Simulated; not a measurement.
# P_Zn in ZnP2O6 (C2/c), charge +3, part 2 of 2

Aim: the structure, spin and electronic states of P_Zn in ZnP2O6 (C2/c) with charge +3. The model is a cell of 72 host atoms with 1 Zn taken out and 1 P put in.

Plane-wave PAW DFT, PBEsol; relaxation and single points of a defect supercell at fixed charge in a uniform background.

So far: The starting structure; Geometry, PBEsol.

### 2. Geometry, PBEsol (continued)

Level of this step: plane-wave PAW DFT, PBEsol; relaxation of all atoms of a defect supercell at fixed charge in a uniform background.

Step by step:

```
step  energy less that of the first step (eV)  largest force component (eV/Å)
   1                                   0.0000                          7.2491
   2                                  -1.9520                          4.8724
   3                                  -5.1795                          2.7827
   4                                  -6.2316                          2.6396
   5                                  -6.7562                          0.8849
   6                                  -6.7760                          0.7391
   7                                  -7.0061                          0.3261
   8                                  -7.0345                          0.1817
   9                                  -7.0518                          0.1295
  10                                  -7.0608                          0.1325
  11                                  -7.0306                          0.5460
  12                                  -7.0542                          0.3020
  13                                  -7.0693                          0.0911
  14                                  -7.0704                          0.0138
  15                                  -7.0704                          0.0141
```

Relaxation steps 11, 12 were tried and not accepted.

The atoms that moved most (Å, from the sites as typed, ahead of the random displacement, the mean shift of all atoms taken out):

```
atom      dx      dy      dz  length
 O44  -0.142  -0.422  -0.036   0.447
 O47   0.139  -0.418   0.035   0.442
 O28  -0.365  -0.130  -0.068   0.394
 O31   0.359  -0.132   0.068   0.389
 Zn7  -0.154  -0.211   0.274   0.379
 Zn6   0.154  -0.207  -0.270   0.373
 O43   0.196   0.314  -0.031   0.371
 O45  -0.194   0.315   0.027   0.371
```

The largest force component ends at 0.0141 eV/Å, within the tolerance of 0.02 eV/Å. The energy fell by 7.07 eV, counted from the randomly displaced start.

Neighbours of P3 at the end:

```
atom  distance (Å)
 O28         1.702
 O31         1.704
 O71         1.734
 O68         1.734
 O43         1.807
 O45         1.810
 P19         3.026
 P24         3.027
```

### 3. Single point

The relaxed structure is kept and the sampling changed to a 2×2×2 shifted mesh. This run also reports how far each state near the gap is spread.

The sampling is now a 2×2×2 shifted mesh.

The input, qp3.point/input.yaml:

```yaml
crystal:
  checkpoint: "../qp3.relax_smeared.run"
  host: checkpoint
total_charge: 3
basis:
  ecutwfc: 420
  xc_grid: 2
hamiltonian:
  xc: pbesol
kpoints:
  mp_grid: { grid: [2, 2, 2], shift: [0.5, 0.5, 0.5] }
scf:
  occupations: { method: fermi_dirac, width: 0.01 }
  max_iter: 80
output:
  forces: true
  eigenvalues: true
  charged_corrections:
    epsilon: [2.92, 3.0, 2.95]
    static_epsilon: [[6.07, 0.0, -0.33], [0.0, 7.97, 0.0], [-0.33, 0.0, 7.91]]
    defect_position: [0.684134, 0.565866, 0.434134]
  eigenstates: { localisation: true }
  populations: true
  band_densities: [{ bands: [v1, v1] }, { bands: [c1, c1] }]
  write_density: true
  write_potential: true
  volumetric_format: npy
  elf: true
checkpoint:
  read: "../qp3.relax_smeared.run"
  write: "../qp3.point.run"
  compress: false
  write_wavefunctions: false
  write_every: 100000
```

Started as:

```console
dft run input.yaml --threads 4 --pin off --max-ram 7536MiB --backend cpu --events-out ev --progress --plain --runs-dir out
```

Numbers of over 12 decimals in the logs are rounded to 6 here.

The log of the run:

```text
[...]
crystal.checkpoint: the structure is that of <dir>, a `relax` run, at its step 15: its result, under pbesol at a charge of 3 e; 72 atoms read, 0 with a starting moment; crystal.structure_sha256 for this input is
[...]
Crystal: 72 atoms, lattice volume = 823.122 Å³
Basis set: ecut = 420 eV, 16069 PW (Γ), exchange–correlation on 144×128×180 points (8 copies of the dense FFT grid, shifted against one another)
Bands: 299, of which v1, the nominal top of the filled ones, is band 227 counted from 1 (226 counted from 0)
Symmetry: 1 space group operations
[...]
k-points: 4 of 8 (time reversal used)
[...]
SCF iter   6: F=-62511.328680 eV  HF=-62511.328680 eV  |F-HF|=2.81e-9  |Δ(HF+E_count)|=   5.14e-8  Δρ=1.49e-6  dr2=1.64e-8  ethr=2.20e-11  ⟨swp⟩=11.0  Hψ=7833  notcnv=0
SCF 1 converged in 6 iterations: F = -62511.328680 eV  dr2 = 1.64e-8
[...]
SCF converged after 6 iterations
Free energy (F): -62511.328680 eV
[...]
Internal energy: -62511.328680 eV  (E = F + TS)
E sigma→0 (E₀):  -62511.328680 eV
Fermi energy:    6.239096 eV
[...]
--- Forces (eV/Å), atoms counted from 1 ---
  atom   1  Zn    -0.00383414     0.00212531    -0.00314143
  atom   2  Zn     0.00022935     0.00520767     0.00003692
  atom   3  P     -0.00426091    -0.00392989     0.00201157
  [... 11 atoms left out ...]
  atom  15  P     -0.00268478     0.01064279     0.00183654
  [... 3 atoms left out ...]
  atom  19  P      0.00145577    -0.00524805     0.00038477
  [... 4 atoms left out ...]
  atom  24  P      0.00472923    -0.00922810     0.00056212
  [... 3 atoms left out ...]
  atom  28  O      0.00617527    -0.00122648     0.00048209
  [... 2 atoms left out ...]
  atom  31  O      0.00228267    -0.00419240    -0.00786260
  [... 11 atoms left out ...]
  atom  43  O     -0.00104277     0.00114483     0.01046124
  [... 1 atom left out ...]
  atom  45  O     -0.01371774     0.00218507    -0.00109985
  [... 22 atoms left out ...]
  atom  68  O     -0.00388508     0.00214597     0.01098571
  [... 2 atoms left out ...]
  atom  71  O     -0.00169701    -0.00257819    -0.01767785
  [... 1 atom left out ...]
  max |Σ_I F_I| component: 1.61e-5 eV/Å
--- Charged-cell corrections in eV (Makov–Payne, q = +3.000 e, ε = [2.920, 3.000, 2.950] of the electrons, [[6.070, 0.000, -0.330], [0.000, 7.970, 0.000], [-0.330, 0.000, 7.910]] with the ions) ---
[...]
F Makov-Payne    = n/a  (the rows are of the electrons' constant alone; dft place-levels tells what screens the charge)
[...]
--- Band table (eV) ---
[...]
[... further k-points left out ...]
--- Löwdin populations: 72 sites ---
  site symbol       q [e]
     0     Zn     10.4679
     1     Zn     10.4736
     2      P      2.9305
  [... 11 atoms left out ...]
    14      P      2.8170
  [... 3 atoms left out ...]
    18      P      2.8056
  [... 4 atoms left out ...]
    23      P      2.8058
  [... 3 atoms left out ...]
    27      O      6.7122
  [... 2 atoms left out ...]
    30      O      6.7123
  [... 11 atoms left out ...]
    42      O      6.7148
  [... 1 atom left out ...]
    44      O      6.7156
  [... 22 atoms left out ...]
    67      O      6.6969
  [... 2 atoms left out ...]
    70      O      6.6967
  [... 1 atom left out ...]
  spilling = 0.015546 (of n_electrons = 454.000000)
--- Band densities, each state counted as filled ---
  window                                       electrons  max residual (eV)  cut levels
  bands: [v1, v1]                               2.000000             1.9e-9           0
  bands: [c1, c1]                               2.000000             1.5e-4           0
```

The job ended after 1.7 min (4 threads of Arm Neoverse V1, shared host; peak memory 4.4 GiB; 6.6 min of CPU time).

Under PBEsol at a 2×2×2 shifted mesh the largest force component on this structure is 0.02 eV/Å.

From eigenstates.tsv, first k-point; energies on the run's zero. The participation number counts the atoms that a state is spread over, of 72; bands count from 0.

```
spin  band  energy (eV)  occupation  participation  largest share on  share
both   221        4.167        2.00           29.3               O25   0.10
both   222        4.213        2.00           30.5               O37   0.07
both   223        4.248        2.00           30.2               O34   0.08
both   224        4.299        2.00           33.0               O37   0.07
both   225        4.345        2.00           31.4               O33   0.06
both   226        4.410        2.00           24.8               O41   0.09
both   227        8.067        0.00           10.8                P3   0.25
both   228        9.632        0.00           55.8               Zn7   0.04
both   229       10.263        0.00           34.9               Zn6   0.07
both   230       10.537        0.00           46.3               Zn7   0.07
both   231       10.613        0.00           39.1               Zn6   0.07
```

Under PBEsol at the first k-point of a 2×2×2 shifted mesh, the highest filled state is spread over 25 of 72 atoms, and the lowest empty one, 3.66 eV above it, is spread over 11 of 72 atoms.

Valence electrons by atom (Löwdin), nearest atoms first, with the excess over far atoms of the same element, which can also hold differences between inequivalent host sites (the log counts sites from 0):

```
atom  distance from the centre (Å)  electrons  excess
  P3                          0.07      2.930   0.119
 O31                          1.65      6.712  -0.111
 O28                          1.66      6.712  -0.111
 O68                          1.74      6.697  -0.126
 O71                          1.74      6.697  -0.126
 O43                          1.86      6.715  -0.108
 O45                          1.86      6.716  -0.107
 P24                          3.03      2.806  -0.005
```

Smooth density of the highest filled band in the bc plane at fractional x = 0.684, through the centre, with atoms of P and Zn and O within 0.45 Å of it.

Values in Å⁻³, 13 rows by 16 columns, each cell a mean:
```
0.00 0.00 0.00 0.00 0.00 0.00 0.00 0.00 0.07 0.10 0.01 0.00 0.00 0.00 0.00 0.00
0.00 0.00 0.00 0.00 0.00 0.00 0.00 0.00 0.00 0.00 0.00 0.00 0.00 0.00 0.00 0.00
0.00 0.00 0.00 0.00 0.00 0.00 0.00 0.00 0.00 0.00 0.00 0.00 0.00 0.00 0.00 0.00
0.00 0.00 0.00 0.00 0.00 0.00 0.00 0.00 0.00 0.00 0.01 0.01 0.00 0.00 0.00 0.00
0.00 0.00 0.00 0.00 0.00 0.00 0.00 0.00 0.00 0.00 0.00 0.01 0.00 0.00 0.00 0.00
0.00 0.01 0.00 0.00 0.00 0.00 0.00 0.00 0.00 0.00 0.00 0.00 0.00 0.00 0.00 0.00
0.00 0.00 0.00 0.00 0.00 0.00 0.00 0.00 0.00 0.00 0.00 0.00 0.00 0.00 0.00 0.00
0.00 0.00 0.00 0.00 0.00 0.00 0.00 0.00 0.00 0.00 0.00 0.00 0.00 0.00 0.00 0.00
0.00 0.00 0.00 0.00 0.00 0.00 0.00 0.00 0.00 0.00 0.00 0.00 0.00 0.00 0.00 0.00
0.00 0.00 0.00 0.00 0.00 0.00 0.00 0.00 0.00 0.00 0.00 0.00 0.00 0.00 0.00 0.00
0.00 0.00 0.00 0.00 0.00 0.00 0.00 0.00 0.00 0.00 0.00 0.00 0.00 0.00 0.00 0.00
0.01 0.01 0.00 0.00 0.00 0.00 0.00 0.00 0.00 0.00 0.00 0.00 0.00 0.00 0.00 0.00
0.01 0.04 0.01 0.00 0.00 0.00 0.00 0.00 0.00 0.00 0.00 0.00 0.00 0.00 0.00 0.00
```
Columns run along b (9.5 Å), rows up along c (13.2 Å). Atoms in or near the plane, at fractional coordinates: P at (0.57, 0.43), Zn at (0.56, 0.96), P at (0.52, 0.21), P at (0.53, 0.68), O at (0.56, 0.13), O at (0.52, 0.59), O at (0.06, 0.08), O at (0.05, 0.62), O at (0.64, 0.26), O at (0.66, 0.70), O at (0.30, 0.36), O at (0.31, 0.83).

Smooth density of the lowest empty band in the bc plane at fractional x = 0.684, through the centre, with atoms of P and Zn and O within 0.45 Å of it.

Values in Å⁻³, 13 rows by 16 columns, each cell a mean:
```
0.00 0.00 0.00 0.00 0.00 0.00 0.00 0.00 0.00 0.00 0.00 0.00 0.00 0.00 0.00 0.00
0.00 0.00 0.00 0.00 0.00 0.00 0.00 0.00 0.00 0.00 0.00 0.00 0.00 0.00 0.00 0.00
0.00 0.00 0.00 0.00 0.00 0.01 0.00 0.00 0.00 0.00 0.00 0.00 0.00 0.00 0.00 0.00
0.00 0.00 0.00 0.00 0.00 0.00 0.00 0.01 0.00 0.00 0.02 0.01 0.00 0.00 0.00 0.00
0.00 0.00 0.00 0.00 0.00 0.00 0.00 0.02 0.04 0.02 0.01 0.01 0.00 0.00 0.00 0.00
0.00 0.00 0.00 0.00 0.00 0.00 0.00 0.02 0.10 0.05 0.00 0.00 0.00 0.00 0.00 0.00
0.00 0.00 0.00 0.00 0.00 0.00 0.00 0.07 0.09 0.06 0.01 0.00 0.00 0.00 0.00 0.00
0.00 0.00 0.00 0.00 0.00 0.00 0.00 0.03 0.12 0.11 0.16 0.02 0.00 0.00 0.00 0.00
0.00 0.00 0.00 0.00 0.00 0.00 0.00 0.00 0.02 0.11 0.13 0.04 0.00 0.00 0.00 0.00
0.00 0.00 0.00 0.00 0.00 0.00 0.00 0.00 0.01 0.07 0.10 0.01 0.00 0.00 0.00 0.00
0.00 0.00 0.00 0.00 0.00 0.00 0.00 0.00 0.00 0.03 0.04 0.01 0.00 0.00 0.00 0.00
0.00 0.00 0.00 0.00 0.00 0.00 0.00 0.00 0.00 0.02 0.01 0.01 0.00 0.00 0.00 0.00
0.00 0.00 0.00 0.00 0.00 0.00 0.00 0.00 0.00 0.00 0.00 0.00 0.00 0.00 0.00 0.00
```
Columns run along b (9.5 Å), rows up along c (13.2 Å). Atoms in or near the plane, at fractional coordinates: P at (0.57, 0.43), Zn at (0.56, 0.96), P at (0.52, 0.21), P at (0.53, 0.68), O at (0.56, 0.13), O at (0.52, 0.59), O at (0.06, 0.08), O at (0.05, 0.62), O at (0.64, 0.26), O at (0.66, 0.70), O at (0.30, 0.36), O at (0.31, 0.83).

ELF in the bc plane at fractional x = 0.684, through the centre, with atoms of P and Zn and O within 0.45 Å of it. It is the smooth field of the valence electrons, not physical close to the nuclei.

Ten even steps from '0' (0.00) to '9' (0.86), each cell a mean:
```
013565421000100001100011000
000012332100010000110124432
420015776410001111112224787
852016998862000000013543479
652001798786213442001454335
111000047899736899620023211
000011001246514886884000000
541001100013420487588400125
998410000037897557899710138
999961000016987873345420015
689985100001587797200000001
135666410011358998400000000
000122331112322464200122110
100025775201230003311136753
520048988730024422553225898
851006995784126896334432489
431000589898547888621232124
100000014567526976873001000
000010000013311478998200000
210000000014787654566300023
885200000003698886211000147
999840000000269889620000138
987984000001113799840000015
478897310001110124530000000
```
Columns run along b (9.5 Å), rows up along c (13.2 Å). Atoms in or near the plane, at fractional coordinates: P at (0.57, 0.43), Zn at (0.56, 0.96), P at (0.52, 0.21), P at (0.53, 0.68), O at (0.56, 0.13), O at (0.52, 0.59), O at (0.06, 0.08), O at (0.05, 0.62), O at (0.64, 0.26), O at (0.66, 0.70), O at (0.30, 0.36), O at (0.31, 0.83).

### 4. Outcome

| Property | Result |
| --- | --- |
| charge | +3 |
| total moment | none, the run has no spin polarisation |
| energy gained in the first finished relaxation of this state as set up | 7.07 eV, from the randomly displaced start |
| largest displacement from the ideal sites | 0.45 Å |
| neighbours of P3 | O 1.70, O 1.70, O 1.73, O 1.73, O 1.81, O 1.81 Å |
| move of P3 off its site | 0.07 Å |
| highest filled state at the first k-point | spread over 25 of 72 atoms |
| lowest empty state at the first k-point | 3.66 eV above it, spread over 11 of 72 atoms |

**Reading.** At charge +3 the cell relaxes by 7.07 eV from its start (a figure that depends in part on that start) in its first finished relaxation; after the last one (PBEsol) atoms stand up to 0.45 Å from the ideal sites; at the first k-point the highest filled state is spread over 25 of 72 atoms and the lowest empty one lies 3.66 eV above it. The energy fell by 7.070 eV from the randomly displaced start; against the sites as typed, O44 ends farthest off, by 0.45 Å, once the mean shift is taken out. Atoms in the farther half of the cell moved by 0.10 Å (median): the host may distort by itself, the coarse k-points may move its atoms, or the cell is too small for the defect's strain, so these moves and energies may not be those of an isolated defect. Fixed occupations did not converge here, and a width of 0.01 eV did. Keep in mind: PBEsol makes the gap too small and tends to spread out bound carriers.

[Logs are printed without paths, hosts, clocks, repeated set-up lines and the standing remarks that a program may print on its own settings, such as how far it seeks lower states.]

[Hosts, paths, dates, database ids (printed as entryN), source tags and the programs' standing remarks are cut or masked in the printed files.]

[A defect's name tells the site on which it was built; relaxed atoms can leave that site.]

[For some hosts the program warned that the k-mesh of the response run may be too coarse for force constants and the static dielectric constant; such warnings are not shown here.]
